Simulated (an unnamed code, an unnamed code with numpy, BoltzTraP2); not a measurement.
# Calculated records

```
! title: CdS (Greenockite): polar coupling, polarons and model mobilities
! method: DFT PBEsol, scalar-relativistic, plane waves, PAW
! program: the unnamed code and the unnamed code with numpy post-processing
! settings of one run: cutoff 420 eV, 9×9×4 k-mesh, Gaussian occupations, smearing width 0.02 eV
! cost: 3 runs, 1.8 min in all on 4 threads of Intel Xeon Platinum 8259CL at 2.50GHz (Skylake/Cascade Lake), shared host (the runs of this entry)
! notes: The database entry behind the starting cell differs from later determinations by our own check (about 0.35 % long). The program’s warnings: stress SCF threshold loose and structure snapped to symmetry. The continuum model cannot tell whether a carrier traps itself on a few atoms, as holes do in many halides and oxides. Two models stand side by side: the polaron model dresses the carrier and counts polar modes alone, while the relaxation-time model keeps the bare mass and adds acoustic and impurity scattering, so their mobilities need not agree. Hellwarth’s formula also reads low where kT is well under the phonon energy, by about 3kT/2ħω. [rest of the remark cut]
! electron polaron: α = 0.386, binding 13.7 meV, Hellwarth mobility (polar modes) 771 cm²/Vs at 300 K
! hole polaron: α = 1.26, binding 45.1 meV, Hellwarth mobility (polar modes) 18.3 cm²/Vs at 300 K
! electron mobility, model, 300 K, 1e17 cm⁻³: 796 cm²/Vs
! hole mobility, model, 300 K, 1e17 cm⁻³: 26.1 cm²/Vs
! electron hydrogenic level: 16.2 meV, effective-mass donor or acceptor, conductivity mass and static constant
! electron bohr radius: 45 Å
! Fröhlich estimate of the gap shift: -57.8 meV, zero-point, weak-coupling estimate
CELL_PARAMETERS angstrom
4.15000 0.00000 0.00000
-2.07500 3.59401 0.00000
0.00000 0.00000 6.73700
ATOMIC_POSITIONS crystal
Cd 0.33333 0.66667 0.99896
Cd 0.66667 0.33333 0.49896
S 0.33333 0.66667 0.37604
S 0.66667 0.33333 0.87604
```

[Launcher and loader lines and one remark on files are left out of these logs.]

[Logs are printed without paths, hosts, clocks, repeated set-up lines and the standing remarks that a program may print on its own settings, such as how far it seeks lower states.]

[Hosts, paths, dates, database ids (printed as entryN), source tags and the programs' standing remarks are cut or masked in the printed files.]
